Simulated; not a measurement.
# YCl (model structure) sheet: optical absorption

Wanted: the polarisability per area and the absorbance of a YCl (model structure) sheet. The cell was made here by substitution or stacking, whether or not such a phase is known.

Main program and level: unnamed code; DFT, PBE, plane-wave PAW, default files, scalar-relativistic, independent-particle optical response without local fields.

### 1. The structure

The cell holds 4 atoms: 2 Y and 2 Cl. Its edges and angles: a = 3.703 Å, b = 3.703 Å, c = 36.171 Å, α = 90.0°, β = 90.0°, γ = 60.0°. All Sc replaced by Y in a single layer of ScCl. Vacuum lies along c. The height across the vacuum is the one that the program set for its solve, not the one typed.

### 2. Relaxation

The structure was built or cut out here, so it is relaxed before any spectrum is computed.

This step: DFT, PBE, plane-wave PAW, default files, scalar-relativistic, relaxation.

input.yaml

```yaml
crystal:
  lattice:
    - [3.70283088, 0.0, 0.0]
    - [1.85141544, 3.20674561, 0.0]
    - [0.0, 0.0, 21.801412]
  atoms:
    - { symbol: "Y", position: [0.66666667, 0.66666667, 0.43856383] }
    - { symbol: "Y", position: [0.33333333, 0.33333333, 0.56143617] }
    - { symbol: Cl, position: [0.0, 0.0, 0.35814385] }
    - { symbol: Cl, position: [0.0, 0.0, 0.64185615] }
  periodic: [true, true, false]
kpoints:
  mp_grid: { grid: [8, 8, 1] }
scf:
  occupations: { method: fermi_dirac, width: 0.05 }
hamiltonian:
  xc: pbe
  pseudopotentials: { kind: paw }
output:
  forces: true
  stress: true
relax:
  f_tol: 0.02
  max_steps: 50
  cell: {}
```

Command:

```console
$ dft run input.yaml --threads 4 --pin off --max-ram 8192MiB --backend cpu --events-out ev --progress --plain --runs-dir out
```

Numbers of over 12 decimals in the logs are rounded to 6 here.

Output:

```text
Warning: crystal.periodic: the lattice vector that does not repeat stood 0.000° off the slab's normal, 21.801 Å along it as the deck builds it. The run solves the slab on a vector along the normal, 36.171 Å long, with every atom where it was (on the deck's vector they left 15.62 Å outside them, and the widest stretch free of ions among them is 2.68 Å). A fractional position that the run reports is one of the run's ce [...]
crystal.periodic: the lattice vector that does not repeat stood 0.000° off the slab's normal, 21.801 Å along it as the deck builds it. The run solves the slab on a vector along the normal, 36.171 Å long, with every atom where it was (on the deck's vector they left 15.62 Å outside them, and the widest stretch free of ions among them is 2.68 Å). A fractional position that the run reports is one of the run's cell, which [...]
Engine: dft, x86_64-unknown-linux-gnu
Pseudopotentials: kind: paw
Pseudopotential: Y, paw, valence charge 11, recommended cutoff 420 eV (normal), Y.paw
Pseudopotential: Cl, paw, valence charge 7, recommended cutoff 420 eV (normal), Cl.paw
Functional definition: PBE
  parameter kappa = 0.804
  parameter beta = 0.066725
  exchange = pbe_x(kappa = kappa, mu = beta*pi^2/3)
  correlation = pbe_c(beta = beta)
Crystal: 4 atoms, lattice volume = 429.492 Å³
Basis set: ecut = 420 eV, 8449 PW (Γ), exchange–correlation on 50×50×486 points (8 copies of the dense FFT grid, shifted against one another)
Bands: 22, of which v1, the nominal top of the filled ones, is band 18 counted from 1 (17 counted from 0)
Symmetry: 12 space group operations
Space group: P-3m1 (ITA 164), of the structure as read, at distance tolerance 7.5e-5 Å
k-points: 10 of 64
Non-local potential: Y, projectors of the file, l = 0: 3, l = 1: 2, l = 2: 2, l = 3: 1
Non-local potential: Cl, projectors of the file, l = 0: 2, l = 1: 2, l = 2: 2
PAW form: soft (Blöchl's): semilocal exchange-correlation on the pseudo side does not see the compensation charge
PAW one-centre angular grid: Y, 590 points (default); XC on 64 Gauss nodes
PAW one-centre angular grid: Cl, 110 points (default); XC on 64 Gauss nodes
Initial density: superposition of atomic densities (neutral atoms: chi_scale 0, normalization atom), corrected by the library's trained network
Initial wavefunctions: pseudopotential atomic-orbital guess
Functional: x = pbe(κ = 0.804, μ = 0.219515), c = pbe(β = 0.066725)
SCF iter   1: F=—  HF=-9862.193285 eV  |F-HF|=—  |Δ(HF+E_count)|=         —  Δρ=1.17e-3  dr2=1.93e-2  ethr=1.77e-3  ⟨swp⟩=10.7  Hψ=1541  notcnv=0
preconditioner: auto → LDOS  [metal: Δε(μ)=0.042 eV  Ē_g=5.614 eV  σ=0.050 eV  W_gap=0.20  n_scr=20 (ndim 8)  ℏωp=7.2 eV  f_vac=0.732  D(μ)=8.09/eV (n_scr^D=20)  β→1.0]
SCF iter   2: F=—  HF=-9862.194154 eV  |F-HF|=—  |Δ(HF+E_count)|=   8.69e-4  Δρ=5.17e-4  dr2=2.55e-3  ethr=5.35e-5  ⟨swp⟩=3.2  Hψ=535  notcnv=0
SCF iter   3: F=—  HF=-9862.193987 eV  |F-HF|=—  |Δ(HF+E_count)|=   1.67e-4  Δρ=3.93e-4  dr2=1.55e-3  ethr=7.08e-6  ⟨swp⟩=3.6  Hψ=472  notcnv=0
SCF iter   4: F=—  HF=-9862.193693 eV  |F-HF|=—  |Δ(HF+E_count)|=   2.94e-4  Δρ=9.99e-5  dr2=1.19e-4  ethr=4.31e-6  ⟨swp⟩=2.1  Hψ=313  notcnv=0
SCF iter   5: F=—  HF=-9862.193728 eV  |F-HF|=—  |Δ(HF+E_count)|=   3.58e-5  Δρ=3.67e-5  dr2=1.13e-5  ethr=3.31e-7  ⟨swp⟩=3.7  Hψ=488  notcnv=0
SCF iter   6: F=—  HF=-9862.193915 eV  |F-HF|=—  |Δ(HF+E_count)|=   1.86e-4  Δρ=1.68e-5  dr2=1.49e-6  ethr=3.13e-8  ⟨swp⟩=2.7  Hψ=369  notcnv=0
SCF iter   7: F=—  HF=-9862.193916 eV  |F-HF|=—  |Δ(HF+E_count)|=   1.12e-6  Δρ=7.16e-6  dr2=1.66e-7  ethr=4.13e-9  ⟨swp⟩=3.7  Hψ=478  notcnv=0
SCF iter   8: F=-9862.193917 eV  HF=-9862.193917 eV  |F-HF|=2.90e-7  |Δ(HF+E_count)|=   1.08e-6  Δρ=2.83e-6  dr2=2.63e-8  ethr=2.78e-10  ⟨swp⟩=6.5  Hψ=989  notcnv=0
SCF 1 converged in 8 iterations: F = -9862.193917 eV  dr2 = 2.63e-8
  greatest PAW one-centre occupation: 0.993 electrons in one spin orbital (limit 2), on the Y atom at site 1 (counted from 0), in its partial waves of l = 0
relax step   1: F+E_penalty+E_count = -9862.19391712 eV  Δ(F+E_penalty+E_count) = +0.000e0 eV  max|allowed force component| = 5.790e-1 eV/Å  Δτ_max = 0.0000 Å  P = +1.332 N/m  Ω = 429.492 Å³  fix = [c, alpha, beta]  reactions: c +0.000 N/m  (8 SCF iters, dr2 threshold 1.00e-7 eV, accepted)
Crystal: 4 atoms, lattice volume = 436.175 Å³
Basis set: ecut = 420 eV, 8557 PW (Γ), exchange–correlation on 50×50×486 points (8 copies of the dense FFT grid, shifted against one another)
Initial density: handed on by an earlier stage of this run
Initial wavefunctions: those handed on with the density
iter 1 solved again at ethr=1.74e-4 eV; its pass at ethr=3.10e-3 eV (dr2=6.25e-2 eV) is discarded
SCF iter   1: F=—  HF=-9862.168100 eV  |F-HF|=—  |Δ(HF+E_count)|=         —  Δρ=3.82e-3  dr2=6.08e-2  ethr=1.74e-4  ⟨swp⟩=2.9  Hψ=1974  notcnv=0
preconditioner: auto → LDOS  [metal: Δε(μ)=0.071 eV  Ē_g=5.755 eV  σ=0.050 eV  W_gap=0.33  n_scr=20 (ndim 8)  ℏωp=7.1 eV  f_vac=0.723  D(μ)=8.17/eV (n_scr^D=20)  β→1.0]
SCF iter   2: F=—  HF=-9862.164231 eV  |F-HF|=—  |Δ(HF+E_count)|=   3.87e-3  Δρ=9.72e-4  dr2=3.77e-3  ethr=1.69e-4  ⟨swp⟩=2.3  Hψ=375  notcnv=0
SCF iter   3: F=—  HF=-9862.167099 eV  |F-HF|=—  |Δ(HF+E_count)|=   2.87e-3  Δρ=4.84e-4  dr2=9.83e-4  ethr=1.05e-5  ⟨swp⟩=2.3  Hψ=433  notcnv=0
SCF iter   4: F=—  HF=-9862.167592 eV  |F-HF|=—  |Δ(HF+E_count)|=   4.94e-4  Δρ=2.27e-4  dr2=2.13e-4  ethr=2.73e-6  ⟨swp⟩=2.6  Hψ=343  notcnv=0
SCF iter   5: F=—  HF=-9862.167936 eV  |F-HF|=—  |Δ(HF+E_count)|=   3.44e-4  Δρ=8.04e-5  dr2=2.43e-5  ethr=5.93e-7  ⟨swp⟩=3.0  Hψ=401  notcnv=0
SCF iter   6: F=—  HF=-9862.167954 eV  |F-HF|=—  |Δ(HF+E_count)|=   1.80e-5  Δρ=3.25e-5  dr2=3.06e-6  ethr=6.76e-8  ⟨swp⟩=2.9  Hψ=401  notcnv=0
SCF iter   7: F=-9862.167962 eV  HF=-9862.167961 eV  |F-HF|=1.30e-6  |Δ(HF+E_count)|=   6.72e-6  Δρ=1.14e-5  dr2=2.99e-7  ethr=1.11e-9  ⟨swp⟩=4.8  Hψ=1278  notcnv=0
SCF 2 converged in 7 iterations: F = -9862.167962 eV  dr2 = 2.99e-7
relax step   2: F+E_penalty+E_count = -9862.16796229 eV  Δ(F+E_penalty+E_count) = +2.595e-2 eV  max|allowed force component| = 9.296e-1 eV/Å  Δτ_max = 0.1947 Å  P = +0.733 N/m  Ω = 436.175 Å³  energy of the carried Pulay correction = -3.138e-5 eV  fix = [c, alpha, beta]  (7 SCF iters, dr2 threshold 4.00e-7 eV, rejected (line search))
Crystal: 4 atoms, lattice volume = 435.252 Å³
Basis set: ecut = 420 eV, 8533 PW (Γ), exchange–correlation on 50×50×486 points (8 copies of the dense FFT grid, shifted against one another)
iter 1 solved again at ethr=3.92e-5 eV; its pass at ethr=3.10e-3 eV (dr2=1.41e-2 eV) is discarded
[...]
SCF iter   4: F=—  HF=-9862.255405 eV  |F-HF|=—  |Δ(HF+E_count)|=   1.03e-4  Δρ=1.48e-4  dr2=7.52e-5  ethr=2.85e-6  ⟨swp⟩=2.2  Hψ=319  notcnv=0
SCF iter   5: F=—  HF=-9862.255535 eV  |F-HF|=—  |Δ(HF+E_count)|=   1.30e-4  Δρ=4.86e-5  dr2=6.86e-6  ethr=2.09e-7  ⟨swp⟩=3.3  Hψ=444  notcnv=0
SCF iter   6: F=—  HF=-9862.255553 eV  |F-HF|=—  |Δ(HF+E_count)|=   1.79e-5  Δρ=1.80e-5  dr2=8.09e-7  ethr=1.90e-8  ⟨swp⟩=3.0  Hψ=426  notcnv=0
SCF iter   7: F=—  HF=-9862.255743 eV  |F-HF|=—  |Δ(HF+E_count)|=   1.90e-4  Δρ=7.78e-6  dr2=2.77e-7  ethr=2.25e-9  ⟨swp⟩=3.1  Hψ=469  notcnv=0
SCF iter   8: F=—  HF=-9862.255743 eV  |F-HF|=—  |Δ(HF+E_count)|=   5.73e-7  Δρ=2.62e-6  dr2=3.28e-8  ethr=7.70e-10  ⟨swp⟩=2.8  Hψ=440  notcnv=0
SCF iter   9: F=—  HF=-9862.255743 eV  |F-HF|=—  |Δ(HF+E_count)|=   2.45e-7  Δρ=1.01e-6  dr2=5.83e-9  ethr=9.12e-11  ⟨swp⟩=3.2  Hψ=441  notcnv=0
SCF iter  10: F=—  HF=-9862.255743 eV  |F-HF|=—  |Δ(HF+E_count)|=   4.41e-8  Δρ=3.35e-7  dr2=1.23e-9  ethr=1.62e-11  ⟨swp⟩=2.6  Hψ=387  notcnv=0
SCF iter  11: F=—  HF=-9862.255743 eV  |F-HF|=—  |Δ(HF+E_count)|=   3.66e-9  Δρ=1.14e-7  dr2=7.41e-11  ethr=3.43e-12  ⟨swp⟩=3.0  Hψ=409  notcnv=0
SCF iter  12: F=-9862.255743 eV  HF=-9862.255743 eV  |F-HF|=9.08e-10  |Δ(HF+E_count)|=   1.94e-9  Δρ=4.14e-8  dr2=1.41e-11  ethr=1.00e-12  ⟨swp⟩=9.8  Hψ=1437  notcnv=0
SCF 3 converged in 12 iterations: F = -9862.255743 eV  dr2 = 1.41e-11
relax step   3: F+E_penalty+E_count = -9862.25574346 eV  Δ(F+E_penalty+E_count) = -6.183e-2 eV  max|allowed force component| = 1.285e-1 eV/Å  Δτ_max = 0.0948 Å  P = +0.455 N/m  Ω = 435.252 Å³  energy of the carried Pulay correction = -2.707e-5 eV  fix = [c, alpha, beta]  reactions: c +0.000 N/m  (12 SCF iters, accepted)
[...]
relax step   4: F+E_penalty+E_count = -9862.25688680 eV  Δ(F+E_penalty+E_count) = -1.143e-3 eV  max|allowed force component| = 7.117e-2 eV/Å  Δτ_max = 0.0063 Å  P = +0.394 N/m  Ω = 435.743 Å³  energy of the carried Pulay correction = -2.936e-5 eV  fix = [c, alpha, beta]  reactions: c +0.000 N/m  (5 SCF iters, dr2 threshold 4.00e-7 eV, accepted)
[...]
relax step   5: F+E_penalty+E_count = -9862.25806760 eV  Δ(F+E_penalty+E_count) = -1.181e-3 eV  max|allowed force component| = 7.935e-3 eV/Å  Δτ_max = 0.0066 Å  P = +0.153 N/m  Ω = 437.782 Å³  energy of the carried Pulay correction = -3.885e-5 eV  fix = [c, alpha, beta]  reactions: c +0.000 N/m  (5 SCF iters, dr2 threshold 3.17e-7 eV, accepted)
[...]
relax step   6: F+E_penalty+E_count = -9862.25827492 eV  Δ(F+E_penalty+E_count) = -2.073e-4 eV  max|allowed force component| = 8.522e-3 eV/Å  Δτ_max = 0.0006 Å  P = +0.026 N/m  Ω = 439.100 Å³  energy of the carried Pulay correction = -4.496e-5 eV  fix = [c, alpha, beta]  reactions: c +0.000 N/m  (5 SCF iters, dr2 threshold 2.24e-8 eV, accepted)
Basis set: ecut = 420 eV, 8629 PW (Γ), exchange–correlation on 54×54×486 points (8 copies of the dense FFT grid, shifted against one another)
Initial wavefunctions: pseudopotential atomic-orbital guess (no wavefunctions were taken with the density)
iter 1 solved again at ethr=2.39e-7 eV; its pass at ethr=3.10e-3 eV (dr2=8.61e-5 eV) is discarded
SCF iter   1: F=—  HF=-9862.258085 eV  |F-HF|=—  |Δ(HF+E_count)|=         —  Δρ=8.20e-6  dr2=3.48e-8  ethr=2.39e-7  ⟨swp⟩=6.1  Hψ=2469  notcnv=0
eigensolver tolerance schedule: the retry pair's looser diagonalisation over-reported the residual by 2471.63 of it (diagonalisation noise at 0.24 of the residual, at the tolerance the schedule requests for it); recorded, not acted on — ethr = c·dr2/N_el stays at c = 1.0e-1
preconditioner: auto → LDOS  [metal: Δε(μ)=0.052 eV  Ē_g=5.534 eV  σ=0.050 eV  W_gap=0.25  n_scr=20 (ndim 8)  ℏωp=7.1 eV  f_vac=0.728  D(μ)=8.97/eV (n_scr^D=22)  β→1.0]
SCF iter   2: F=—  HF=-9862.258321 eV  |F-HF|=—  |Δ(HF+E_count)|=   2.35e-4  Δρ=1.12e-6  dr2=6.51e-9  ethr=9.68e-11  ⟨swp⟩=4.8  Hψ=722  notcnv=0
SCF iter   3: F=—  HF=-9862.258321 eV  |F-HF|=—  |Δ(HF+E_count)|=   8.30e-8  Δρ=5.76e-7  dr2=2.11e-9  ethr=1.81e-11  ⟨swp⟩=3.0  Hψ=467  notcnv=0
SCF iter   4: F=—  HF=-9862.258320 eV  |F-HF|=—  |Δ(HF+E_count)|=   1.36e-7  Δρ=2.79e-7  dr2=4.20e-10  ethr=5.85e-12  ⟨swp⟩=2.7  Hψ=363  notcnv=0
SCF iter   5: F=—  HF=-9862.258321 eV  |F-HF|=—  |Δ(HF+E_count)|=   1.38e-7  Δρ=1.55e-7  dr2=1.38e-10  ethr=1.17e-12  ⟨swp⟩=2.8  Hψ=418  notcnv=0
SCF iter   6: F=—  HF=-9862.258321 eV  |F-HF|=—  |Δ(HF+E_count)|=   1.07e-7  Δρ=3.33e-8  dr2=2.62e-11  ethr=1.00e-12  ⟨swp⟩=2.9  Hψ=363  notcnv=0
SCF iter   7: F=-9862.258321 eV  HF=-9862.258321 eV  |F-HF|=1.14e-9  |Δ(HF+E_count)|=  7.28e-11  Δρ=1.55e-8  dr2=4.23e-12  ethr=1.00e-12  ⟨swp⟩=8.6  Hψ=1295  notcnv=0
SCF 7 converged in 7 iterations: F = -9862.258321 eV  dr2 = 4.23e-12
relax step   7: F+E_penalty+E_count = -9862.25832071 eV  Δ(F+E_penalty+E_count) = -4.579e-5 eV  max|allowed force component| = 8.543e-3 eV/Å  Δτ_max = 0.0000 Å  P = +0.026 N/m  Ω = 439.100 Å³  fix = [c, alpha, beta]  reactions: c +0.000 N/m  stress off target by 2.64e-2 N/m on what of the cell is left free  SCF on the basis re-selected at this cell (its energy is not comparable with the rows above)  (7 SCF iters)
basis re-selected at this cell: Δ(F+E_penalty+E_count) = -4.579e-5 eV, ΔP = +0.000 N/m vs the last step (what re-selecting the basis moved, of the pressure what is left beyond the Pulay correction that the steps carried, after the strain that the cell walked since its last selection, with what the two solves' SCF thresholds leave and, on support functions, any second-order correction that the steps lacked; it is no measure of the basis error at this ecutwfc). The dense FFT grid was sized anew with the basis: this SCF ran on 27×27×243 points, the steps before it on 25×25×243, so part of this shift can come from that change (see relax.cell in the input reference). [rest of the remark cut]
SCF converged after 7 iterations
Free energy (F): -9862.258321 eV
Harris-Foulkes:  -9862.258321 eV  (|F-HF|=1.14e-9)
Internal energy: -9862.189655 eV  (E = F + TS)
E sigma→0 (E₀):  -9862.223988 eV
Entropy (-TS):   -0.068666 eV (-17.167 meV/atom)
Fermi energy:    -4.680377 eV
--- Per-component energies (eV) ---
  E_band       = -739.684572
  E_kinetic    = 931.347953
  E_local      = -63139.652225  (includes V_loc(G=0)·N_el)
  E_nonlocal   = 156.206325
  E_hartree    = 31027.169880
  E_xc         = -560.807121
  E_vxc        = -641.986576  (∫ρ·V_xc dr)
  E_paw        = -6969.100600  (= ΣΔE_a)
  E_vpaw       = -99.940234  (= ΣTr[D̂ρ^β])
  E_aug_tail   = 0.000187  (compensation charges beyond the density's cutoff)
  E_ewald      = 28692.645945
  E_smearing   = -0.068666  (= −TS)
  E_closure    = 0.000000  (closes the sum)
  Σ components = -9862.258321   (vs F -9862.258321, Δ=0.00e0)
--- Forces (eV/Å), atoms counted from 1 ---
  atom   1  Y      0.00000000     0.00000000    -0.00854347
  atom   2  Y     -0.00000000    -0.00000000     0.00854347
  atom   3  Cl    -0.00000000     0.00000000     0.00400793
  atom   4  Cl    -0.00000000    -0.00000000    -0.00400793
  max |Σ_I F_I| component: 1.16e-17 eV/Å
--- 2D stress c σ (N/m, compression-positive) ---
        0.026433       0.000000      -0.000000
       -0.000000       0.026433       0.000000
       -0.000000       0.000000       0.000000
  P = ½ c Tr σ = 0.0264 N/m
--- Relaxed structure (6 steps of the walk, 5 accepted, 1 SCFs on fresh bases) ---
  F+E_penalty+E_count = -9862.25832071 eV   max|allowed force component| = 8.543e-3 eV/Å   (the final SCF, on the basis selected at the relaxed cell)
  cell:  # Å, volume = 439.0998 Å³
    - [3.744020, 0.0, 0]
    - [1.872010, 3.242416, 0]
    - [0, 0, 36.170657]
  atoms:
    - { symbol: Y, position: [0.666667, 0.666667, 0.262057] }
    - { symbol: Y, position: [0.333333, 0.333333, 0.340681] }
    - { symbol: Cl, position: [-1.5870044321569093e-18, 0, 0.213672] }
    - { symbol: Cl, position: [1.5870044321569087e-18, 0, 0.389066] }
```

The job ended after 12 s (4 threads of Intel Xeon Platinum 8488C (Sapphire Rapids), shared host; peak memory 0.8 GiB).

With the open boundary the program solves in a cell lengthened to 36.2 Å along the normal; volumes below are of that cell.

The steps of the relaxation:

| step | energy less that of the first step (eV) | largest force component (eV/Å) | volume (Å³) |
| --- | --- | --- | --- |
| 1 | 0.0000 | 0.5790 | 429.49 |
| 2 | 0.0260 | 0.9296 | 436.17 |
| 3 | -0.0618 | 0.1285 | 435.25 |
| 4 | -0.0630 | 0.0712 | 435.74 |
| 5 | -0.0642 | 0.0079 | 437.78 |
| 6 | -0.0644 | 0.0085 | 439.10 |
| 7* | -0.0644 | 0.0085 | 439.10 |

Relaxation steps marked * repeat the geometry before them on a plane-wave basis chosen anew for their cell, so energy and pressure can jump there. Relaxation step 2 was tried and not accepted.

The run keeps the 12 symmetry operations that it works with, so distortions that break them were not tested.

| cell as run | before | after | change |
| --- | --- | --- | --- |
| a (Å) | 3.703 | 3.744 | +1.1 % |
| b (Å) | 3.703 | 3.744 | +1.1 % |

The atoms that moved most (Å, along periodic axes as changes of fractional coordinates times the final cell, across vacuum about the mean position):

| atom | dx | dy | dz | length |
| --- | --- | --- | --- | --- |
| Y1 | 0.000 | 0.000 | -0.083 | 0.083 |
| Y2 | 0.000 | 0.000 | 0.083 | 0.083 |
| Cl3 | 0.000 | 0.000 | -0.079 | 0.079 |
| Cl4 | 0.000 | 0.000 | 0.079 | 0.079 |

The relaxation ends with a largest force component of 0.0085 eV/Å.

(Continued in part 2 of 2.)

[Logs are printed without paths, hosts, clocks, repeated set-up lines and the standing remarks that a program may print on its own settings, such as how far it seeks lower states.]

[Hosts, paths, dates, database ids (printed as entryN), source tags and the programs' standing remarks are cut or masked in the printed files.]
